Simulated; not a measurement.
**How the smearing shapes the phonons of VIr (P4/mmm)**

Wanted: frequencies of VIr (P4/mmm) solved wavevector by wavevector at several smearings. The first relaxation steps of the session are not shown, so no cell shown is the starting entry, unless a step says so.

Program: an electronic-structure code. Level of theory: DFT PBEsol, scalar-relativistic, plane waves, PAW. Results are calculated unless marked as measured.

**1. The cell after earlier relaxation steps**

The structure is tetragonal, space group P4/mmm (No. 123). Conventional cell: a = 2.726 Å, b = 2.726 Å, c = 3.617 Å, α = 90.00°, β = 90.00°, γ = 90.00°. V has 8 Ir at 2.64 Å and 4 V at 2.73 Å nearest. Nearest to Ir lie 8 V at 2.64 Å and 4 Ir at 2.73 Å. Farther neighbours are not listed.

**2. Relaxing tightly for phonons**

Phonons are second derivatives about the minimum, so the remaining forces must be small: the thresholds are tightened. Earlier relaxation steps are not shown.

input.yaml

```yaml
crystal:
  lattice:
    - [2.7264569136, 0.0, 0.0]
    - [0.0, 2.7264569136, 0.0]
    - [0.0, 0.0, 3.6167885132]
  atoms:
    - { symbol: V, position: [0.5, 0.5, 0.5] }
    - { symbol: Ir, position: [0.0, 0.0, 0.0] }
kpoints:
  mp_grid: { grid: [12, 12, 8] }
hamiltonian:
  xc: pbesol
scf:
  occupations: { method: methfessel_paxton, width: 0.2 }
output:
  forces: true
  stress: true
  eigenvalues: true
  write_density: true
  write_potential: true
  elf: true
  volumetric_format: npy
relax:
  adjacent_minimum: "off"
  f_tol: 0.001
  max_steps: 60
  cell: { stress_tol: 0.01 }
```

The run is started by

```console
dft run input.yaml --threads 4 --pin off --max-ram 8192MiB --backend cpu --events-out ev --progress --plain --runs-dir out
```

Numbers of over 12 decimals in the logs are rounded to 6 here.

The program printed:

```text
[the first part of the log is left out]
  E_xc         = -396.987945
  E_vxc        = -465.897522  (∫ρ·V_xc dr)
  E_paw        = -10174.363679  (= ΣΔE_a)
  E_vpaw       = -430.628309  (= ΣTr[D̂ρ^β])
  E_aug_tail   = 0.000291  (compensation charges beyond the density's cutoff)
  E_ewald      = -3971.010652
  E_core_change = 0.414964  (= ΣΔE_core)
  E_smearing   = 0.000035  (= −TS)
  E_closure    = -0.000000  (closes the sum)
  Σ components = -14685.321880   (vs F -14685.321880, Δ=0.00e0)
--- Forces (eV/Å), atoms counted from 1 ---
  atom   1  V     -0.00000000    -0.00000000    -0.00000000
  atom   2  Ir     0.00000000     0.00000000     0.00000000
  max |Σ_I F_I| component: 9.94e-29 eV/Å
--- Stress (GPa, compression-positive) ---
       -0.000750      -0.000000       0.000000
       -0.000000      -0.000750      -0.000000
        0.000000      -0.000000       0.000959
  P = ⅓ Tr σ = -0.0002 GPa (-0.002 kbar)
--- Band table (eV; the first three rows and the last of 140) ---
  k-point 0: bands = ["-70.4930", "-42.3057", "-27.3625", "-27.1587", "-27.1587", "-16.3135", "-15.9879", "-15.9879", "12.4888", "15.6596", "15.8441", "19.5934", "19.5934", "21.1124", "21.6513", "22.9441", "24.3140", "24.7002", "24.7002"]
  k-point 1: bands = ["-70.4930", "-42.3060", "-27.3621", "-27.1584", "-27.1584", "-16.3217", "-15.9888", "-15.9888", "12.6992", "15.7973", "15.9143", "19.6820", "19.6820", "20.9568", "21.6999", "22.7706", "24.2459", "24.3971", "24.3971"]
  k-point 2: bands = ["-70.4929", "-42.3065", "-27.3612", "-27.1576", "-27.1576", "-16.3414", "-15.9910", "-15.9910", "13.2694", "16.0993", "16.1818", "19.9324", "19.9324", "20.5731", "21.8287", "22.1045", "23.1904", "23.6909", "23.6909"]
  k-point 139: bands = ["-70.4490", "-42.2028", "-27.5310", "-27.5310", "-27.2818", "-16.3628", "-16.3628", "-16.2697", "16.0883", "17.5229", "17.5229", "19.0640", "20.1038", "20.1038", "20.9048", "22.9943", "23.7788", "24.7813", "30.7148"]
--- Relaxed structure (5 steps of the walk, 5 accepted, 1 SCFs on fresh bases) ---
  F+E_penalty+E_count = -14685.32188008 eV   max|allowed force component| = 5.128e-29 eV/Å   (the final SCF, on the basis selected at the relaxed cell)
  cell:  # Å, volume = 26.8914 Å³
    - [2.717558, 0, 0.0]
    - [0, 2.717558, 0.0]
    - [0.0, 0.0, 3.641289]
  atoms:
    - { symbol: V, position: [0.500000, 0.500000, 0.5] }
    - { symbol: Ir, position: [0, 0, 0.0] }
```

Elapsed: 5.4 s, on 4 threads of Arm Neoverse V2, shared host; peak memory 0.49 GiB.

This run has no spin polarisation, although V can carry a moment.

The steps of the relaxation:

```
step  energy less that of the first step (eV)  largest force component (eV/Å)  pressure (GPa)  volume (Å³)
   1                                   0.0000                          0.0000            0.09        26.89
   2                                  -0.0011                          0.0000            0.06        26.89
   3                                  -0.0011                          0.0000           -0.04        26.90
   4                                  -0.0011                          0.0000            0.03        26.89
   5                                  -0.0011                          0.0000            0.00        26.89
   6                                  -0.0011                          0.0000            0.00        26.89
```

The log counts 1 steps on a newly chosen plane-wave basis, not all of them marked here; energy and pressure can jump at such steps.

```
conventional cell, symmetrised  before  after  change
                         a (Å)   2.726  2.718  -0.3 %
                         b (Å)   2.726  2.718  -0.3 %
                         c (Å)   3.617  3.641  +0.7 %
              volume (Å³/atom)   13.44  13.45  +0.0 %
```

Final coordinates:

```xyz
2
Lattice="2.7176 0.0000 0.0000 0.0000 2.7176 0.0000 0.0000 0.0000 3.6413" Properties=species:S:1:pos:R:3 pbc="T T T"
V     1.3588    1.3588    1.8206
Ir    0.0000    0.0000    0.0000
```

Numbers from this step:

```
pressure          : -1.80e-4 GPa
volume per atom   : 13.45 Å³
metallic on mesh  : yes
gap on the k-mesh : 0 eV
```

Valence density in the ac plane at fractional y = 0.500, with atoms of V within 0.2 Å of it. It is the smooth field of the valence electrons, not physical close to the nuclei.

Values in e/Å³, 18 rows by 14 columns, each cell a mean:
```
 0  0  0  0  0  0  0  0  0  0  0  0  0  0
 0  0  0  0  0  0  0  0  0  0  0  0  0  0
 0  0  0  0  0  0  0  0  0  0  0  0  0  0
 0  0  0  0  0  0  0  0  0  0  0  0  0  0
 0  0  0  0  0  1  1  1  1  1  0  0  0  0
 0  0  0  0  1  2  3  4  3  2  1  0  0  0
 0  0  0  1  2  4  7  8  7  4  2  1  0  0
 0  0  0  1  3  7 12 14 12  7  3  1  0  0
 0  0  0  1  4  9 14 16 14  9  4  1  0  0
 0  0  0  1  3  7 12 14 12  7  3  1  0  0
 0  0  0  1  2  5  7  9  7  5  2  1  0  0
 0  0  0  0  1  2  3  4  3  2  1  0  0  0
 0  0  0  0  0  1  1  1  1  1  0  0  0  0
 0  0  0  0  0  0  0  0  0  0  0  0  0  0
 0  0  0  0  0  0  0  0  0  0  0  0  0  0
 0  0  0  0  0  0  0  0  0  0  0  0  0  0
 0  0  0  0  0  0  0  0  0  0  0  0  0  0
 0  0  0  0  0  0  0  0  0  0  0  0  0  0
```
Columns run along a (2.7 Å), rows up along c (3.6 Å). Atoms in or near the plane, at fractional coordinates: V at (0.50, 0.50).

ELF in the ac plane at fractional y = 0.500, with atoms of V within 0.2 Å of it. It is the smooth field of the valence electrons, not physical close to the nuclei.

Values, 18 rows by 14 columns, each cell a mean:
```
0.39 0.38 0.37 0.35 0.32 0.28 0.25 0.23 0.25 0.28 0.32 0.35 0.37 0.38
0.39 0.39 0.38 0.36 0.32 0.26 0.21 0.19 0.21 0.26 0.32 0.36 0.38 0.39
0.40 0.40 0.38 0.35 0.28 0.19 0.13 0.12 0.13 0.19 0.28 0.35 0.38 0.40
0.42 0.41 0.36 0.28 0.18 0.12 0.10 0.09 0.10 0.12 0.18 0.28 0.36 0.41
0.41 0.38 0.29 0.19 0.15 0.18 0.23 0.25 0.23 0.18 0.15 0.19 0.29 0.38
0.38 0.33 0.21 0.17 0.27 0.44 0.55 0.58 0.55 0.44 0.27 0.17 0.21 0.33
0.34 0.26 0.17 0.24 0.49 0.68 0.74 0.74 0.74 0.68 0.49 0.24 0.17 0.26
0.30 0.22 0.16 0.34 0.63 0.76 0.75 0.72 0.75 0.76 0.63 0.34 0.16 0.22
0.28 0.21 0.16 0.38 0.67 0.76 0.73 0.68 0.73 0.76 0.67 0.38 0.16 0.21
0.29 0.22 0.16 0.34 0.64 0.76 0.75 0.72 0.75 0.76 0.64 0.34 0.16 0.22
0.33 0.26 0.16 0.24 0.50 0.69 0.74 0.74 0.74 0.69 0.50 0.24 0.16 0.26
0.38 0.32 0.21 0.17 0.28 0.45 0.56 0.59 0.56 0.45 0.28 0.17 0.21 0.32
0.41 0.38 0.29 0.19 0.15 0.19 0.25 0.27 0.25 0.19 0.15 0.19 0.29 0.38
0.42 0.40 0.36 0.28 0.18 0.12 0.10 0.10 0.10 0.12 0.18 0.28 0.36 0.40
0.40 0.40 0.38 0.34 0.27 0.19 0.13 0.11 0.13 0.19 0.27 0.34 0.38 0.40
0.39 0.39 0.38 0.36 0.32 0.26 0.21 0.19 0.21 0.26 0.32 0.36 0.38 0.39
0.39 0.38 0.37 0.35 0.32 0.28 0.24 0.23 0.24 0.28 0.32 0.35 0.37 0.38
0.38 0.38 0.37 0.35 0.32 0.29 0.26 0.25 0.26 0.29 0.32 0.35 0.37 0.38
```
Columns run along a (2.7 Å), rows up along c (3.6 Å). Atoms in or near the plane, at fractional coordinates: V at (0.50, 0.50).

Electrostatic potential energy in the ac plane at fractional y = 0.500, with atoms of V within 0.2 Å of it. With pseudopotentials it is smooth inside the atoms' cores, unlike the true potential.

Ten even steps from '_' (-11 eV) to '@' (24 eV):
```
%%%%@@@@@@@@@@@@@@@@@@@@@@%%
@@@@@@@@@@@@@@@@@@@@@@@@@@@@
@@@@@@@@@@@@@@@@@@@@@@@@@@@@
@@@@@@@@%%%%######%%%%@@@@@@
@@@@@@%%##++==--==++##%%@@@@
@@@@%%##==..______..==##%%@@
@@%%##++..__________..++##%%
%%%%##--____......____--##%%
%%%%**::____::--::____::**%%
%%%%**::____::--::____::**%%
%%%%##--____......____--##%%
@@%%##++..__________..++##%%
@@@@%%##==..______..==##%%@@
@@@@@@%%##++==--==++##%%@@@@
@@@@@@@@%%%%######%%%%@@@@@@
@@@@@@@@@@@@@@@@@@@@@@@@@@@@
@@@@@@@@@@@@@@@@@@@@@@@@@@@@
%%%%@@@@@@@@@@@@@@@@@@@@@@%%
%%%%@@@@@@@@@@@@@@@@@@@@@@%%
```
Columns run along a (2.7 Å; values clipped at the 3rd and 97th percentile), rows up along c (3.6 Å). Atoms in or near the plane, at fractional coordinates: V at (0.50, 0.50).

The largest force is now zero by symmetry and the largest stress component 9.6e-4 GPa, small enough for phonons.

**3. Phonons along a line: Fermi–Dirac smearing of 0.1 eV**

The smearing blurs the Fermi surface that screens the phonons; a Fermi–Dirac width is an electronic temperature.

input.yaml

```yaml
crystal:
  lattice:
    - [2.7175580411, 0.0, 0.0]
    - [0.0, 2.7175580411, 0.0]
    - [0.0, 0.0, 3.6412886693]
  atoms:
    - { symbol: V, position: [0.5, 0.5, 0.5] }
    - { symbol: Ir, position: [0.0, 0.0, 0.0] }
kpoints:
  mp_grid: { grid: [20, 20, 16] }
hamiltonian:
  xc: pbesol
scf:
  occupations: { method: fermi_dirac, width: 0.1 }
output:
  eigenvalues: true
phonons:
  method: dfpt
  qpoints: [[0, 0, 0], [0.0, 0.25, 0.0], [0.0, 0.5, 0.0]]
```

The program printed:

```text
[...]
Crystal: 2 atoms, lattice volume = 26.891 Å³
Basis set: ecut = 420 eV, 537 PW (Γ), exchange–correlation on 40×40×50 points (8 copies of the dense FFT grid, shifted against one another)
Bands: 19, of which v1, the nominal top of the filled ones, is band 15 counted from 1 (14 counted from 0)
Symmetry: 16 space group operations
k-points: 594 of 6400
[...]
SCF iter   1: F=—  HF=-14685.360553 eV  |F-HF|=—  |Δ(HF+E_count)|=         —  Δρ=8.95e-3  dr2=2.14e-2  ethr=1.77e-3  ⟨swp⟩=4.8  Hψ=96115  notcnv=0  defer=87
automatic band count: the SCF goes on with 23 bands, as 19 were too few: they end inside the smearing window of the response
[...]
SCF iter   2: F=—  HF=-14685.359647 eV  |F-HF|=—  |Δ(HF+E_count)|=   9.07e-4  Δρ=5.51e-3  dr2=9.40e-3  ethr=7.14e-5  ⟨swp⟩=1.0  Hψ=18427  notcnv=0  defer=138
[...]
SCF iter   8: F=-14685.358817 eV  HF=-14685.358817 eV  |F-HF|=1.09e-11  |Δ(HF+E_count)|=  1.82e-11  Δρ=1.39e-7  dr2=3.82e-12  ethr=1.00e-12  ⟨swp⟩=6.8  Hψ=52120  notcnv=0
SCF 1 converged in 8 iterations: F = -14685.358817 eV  dr2 = 3.82e-12
[...]
NSCF: frozen V_eff on 594 k-points
WARN: eigensolver did not converge in 3 slots of this pass, the one above among them; of largest residual over every band (k=403): 1 band(s) unlocked (lowest unlocked band 22, counted from 0; max residual 1.41e-5 eV among the unlocked bands, 1.41e-5 eV over every band); of lowest unlocked band (k=341): band 22
[...]
DFPT response loops at q = (0, 0, 0) (fractional): preconditioner auto → Kerker (q_TF=auto, 2.778 Å⁻¹) (partly filled bands, converged f_vac=0.000); β = 1.00, the filter's whole step (`scf.mixing.beta` (0.50) is not read by the response loops under this deck's `scf.mixing.preconditioner`; to damp them name `kerker` or `kerker_dos`, under which they read `scf.mixing.beta`, and type it under 1.00, their step now; both keys bind the ground state too); Broyden in place of MSR1
[...]
SCF converged after 8 iterations
Free energy (F): -14685.358817 eV
[...]
Internal energy: -14685.288455 eV  (E = F + TS)
E sigma→0 (E₀):  -14685.323636 eV
Entropy (-TS):   -0.070362 eV (-35.181 meV/atom)
Fermi energy:    21.740558 eV
[...]
--- Band table (eV; the first three rows and the last of 594) ---
  k-point 0: bands = [... 11 lower, 19.5929, 19.5929, 21.1112, 21.6493, 22.9503, 24.3133, 24.7048, 24.7048, ... 4 higher]
  k-point 1: bands = [... 11 lower, 19.6153, 19.6153, 21.0709, 21.6617, 22.9078, 24.2958, 24.6249, 24.6249, ... 4 higher]
  k-point 2: bands = [... 11 lower, 19.6814, 19.6814, 20.9556, 21.6979, 22.7763, 24.2452, 24.4017, 24.4017, ... 4 higher]
  k-point 593: bands = [... 11 lower, 19.0612, 20.1081, 20.1081, 20.9011, 23.0042, 23.7777, 24.7811, 30.7193, ... 4 higher]
--- Phonons (Γ-DFPT): 4 representative perturbations + reference (Σ response iterations 12) ---
  ASR residual: 2.398e-3 → 0.000e0 eV/Å²; symmetrization residual: 1.762e-5 eV/Å²
  ASR residual per site (eV/Å²): 2.40e-3 5.97e-4
  Γ frequencies (cm⁻¹): 0.00 0.00 0.00 176.53 176.53 243.75
  non-analytic LO–TO correction: not included (Born effective charges unavailable; polar crystals: no LO–TO splitting at Γ)
--- Phonons (arbitrary-q DFPT): 3 explicit q-points ---
  q = [0, 0, 0] (of the zone-centre solve; hermiticity 4.00e-6, symmetrization 4.23e-13): -0.00 -0.00 0.00 176.53 176.53 243.75
  q = [0, 0.25, 0] (6 solved perturbations on 1980 of 6400 k-point pairs; hermiticity 1.13e-6, symmetrization 2.97e-14): 65.17 83.07 149.26 175.90 183.23 246.51
[...]
sum rule: each row above includes the acoustic sum rule's correction from the zone centre's row sums; it moved no ω² by more than (3.58 cm⁻¹)²
```

It took 3.7 min on 4 threads; peak memory 3 GiB.

Each wavevector solved by linear response. Frequency against |q| along the line:

```
|q| along the line (Å⁻¹)  mode 1 (cm⁻¹)  mode 2 (cm⁻¹)  mode 3 (cm⁻¹)  mode 4 (cm⁻¹)  mode 5 (cm⁻¹)  mode 6 (cm⁻¹)
                   0.000              0              0              0            177            177            244
                   0.578           65.2           83.1            149            176            183            247
                   1.156            107            109            173            188            255            308
```

**4. Wavevectors along a line: Fermi–Dirac smearing of 0.25 eV**

Each wavevector is solved by itself, so no interpolation smooths a dip of the branch.

input.yaml: that of step 3 with these lines changed.

```diff
@@ -13,3 +13,3 @@
 scf:
-  occupations: { method: fermi_dirac, width: 0.1 }
+  occupations: { method: fermi_dirac, width: 0.25 }
 output:
```

Wider smearing eases the sum over k-points of a metal but moves the result away from its zero-temperature value.

The program printed:

```text
band count auto-derived: 21 (N_el = 30.0; filled up to band 15; 19 by the electrons, moments and atoms)
[...]
Crystal: 2 atoms, lattice volume = 26.891 Å³
Basis set: ecut = 420 eV, 537 PW (Γ), exchange–correlation on 40×40×50 points (8 copies of the dense FFT grid, shifted against one another)
Bands: 21, of which v1, the nominal top of the filled ones, is band 15 counted from 1 (14 counted from 0)
Symmetry: 16 space group operations
k-points: 594 of 6400
[...]
SCF iter   1: F=—  HF=-14685.538737 eV  |F-HF|=—  |Δ(HF+E_count)|=         —  Δρ=6.09e-3  dr2=6.65e-3  ethr=1.77e-3  ⟨swp⟩=4.4  Hψ=45859  notcnv=0
[...]
SCF iter   8: F=-14685.538654 eV  HF=-14685.538654 eV  |F-HF|=5.46e-12  |Δ(HF+E_count)|=  9.09e-12  Δρ=1.51e-7  dr2=2.11e-12  ethr=1.00e-12  ⟨swp⟩=5.1  Hψ=48759  notcnv=0
SCF 1 converged in 8 iterations: F = -14685.538654 eV  dr2 = 2.11e-12
[...]
SCF converged after 8 iterations
Free energy (F): -14685.538654 eV
[...]
Internal energy: -14685.114189 eV  (E = F + TS)
E sigma→0 (E₀):  -14685.326422 eV
Entropy (-TS):   -0.424465 eV (-212.233 meV/atom)
Fermi energy:    21.795798 eV
[...]
--- Band table (eV; the first three rows and the last of 594) ---
  k-point 0: bands = [... 11 lower, 19.6018, 19.6018, 21.1292, 21.6498, 22.9793, 24.3389, 24.7352, 24.7352, ... 2 higher]
  k-point 1: bands = [... 11 lower, 19.6240, 19.6240, 21.0889, 21.6621, 22.9365, 24.3215, 24.6552, 24.6552, ... 2 higher]
  k-point 2: bands = [... 11 lower, 19.6899, 19.6899, 20.9735, 21.6980, 22.8037, 24.2712, 24.4316, 24.4316, ... 2 higher]
  k-point 593: bands = [... 11 lower, 19.0751, 20.1300, 20.1300, 20.9029, 23.0423, 23.7743, 24.8122, 30.7329, ... 2 higher]
[...]
ASR residual: 4.781e-3 → 0.000e0 eV/Å²; symmetrization residual: 7.064e-6 eV/Å²
  ASR residual per site (eV/Å²): 4.78e-3 1.95e-3
  Γ frequencies (cm⁻¹): 0.00 0.00 0.00 171.99 171.99 232.07
[...]
--- Phonons (arbitrary-q DFPT): 3 explicit q-points ---
[...]
```

Wall time 4 min (4 threads); peak memory 3.1 GiB; 15 min of CPU time.

Each wavevector solved by linear response. Frequency against |q| along the line:

```
|q| along the line (Å⁻¹)  mode 1 (cm⁻¹)  mode 2 (cm⁻¹)  mode 3 (cm⁻¹)  mode 4 (cm⁻¹)  mode 5 (cm⁻¹)  mode 6 (cm⁻¹)
                   0.000              0              0              0            172            172            232
                   0.578           66.3           83.4            149            173            206            242
                   1.156            109            111            164            187            251            296
```

Against step 3 (now smearing width 0.25 eV), the free energy moves by -89.9 meV an atom.

(Continued in part 2 of 2.)

[Logs are printed without paths, hosts, clocks, repeated set-up lines and the standing remarks that a program may print on its own settings, such as how far it seeks lower states.]

[Hosts, paths, dates, database ids (printed as entryN), source tags and the programs' standing remarks are cut or masked in the printed files.]
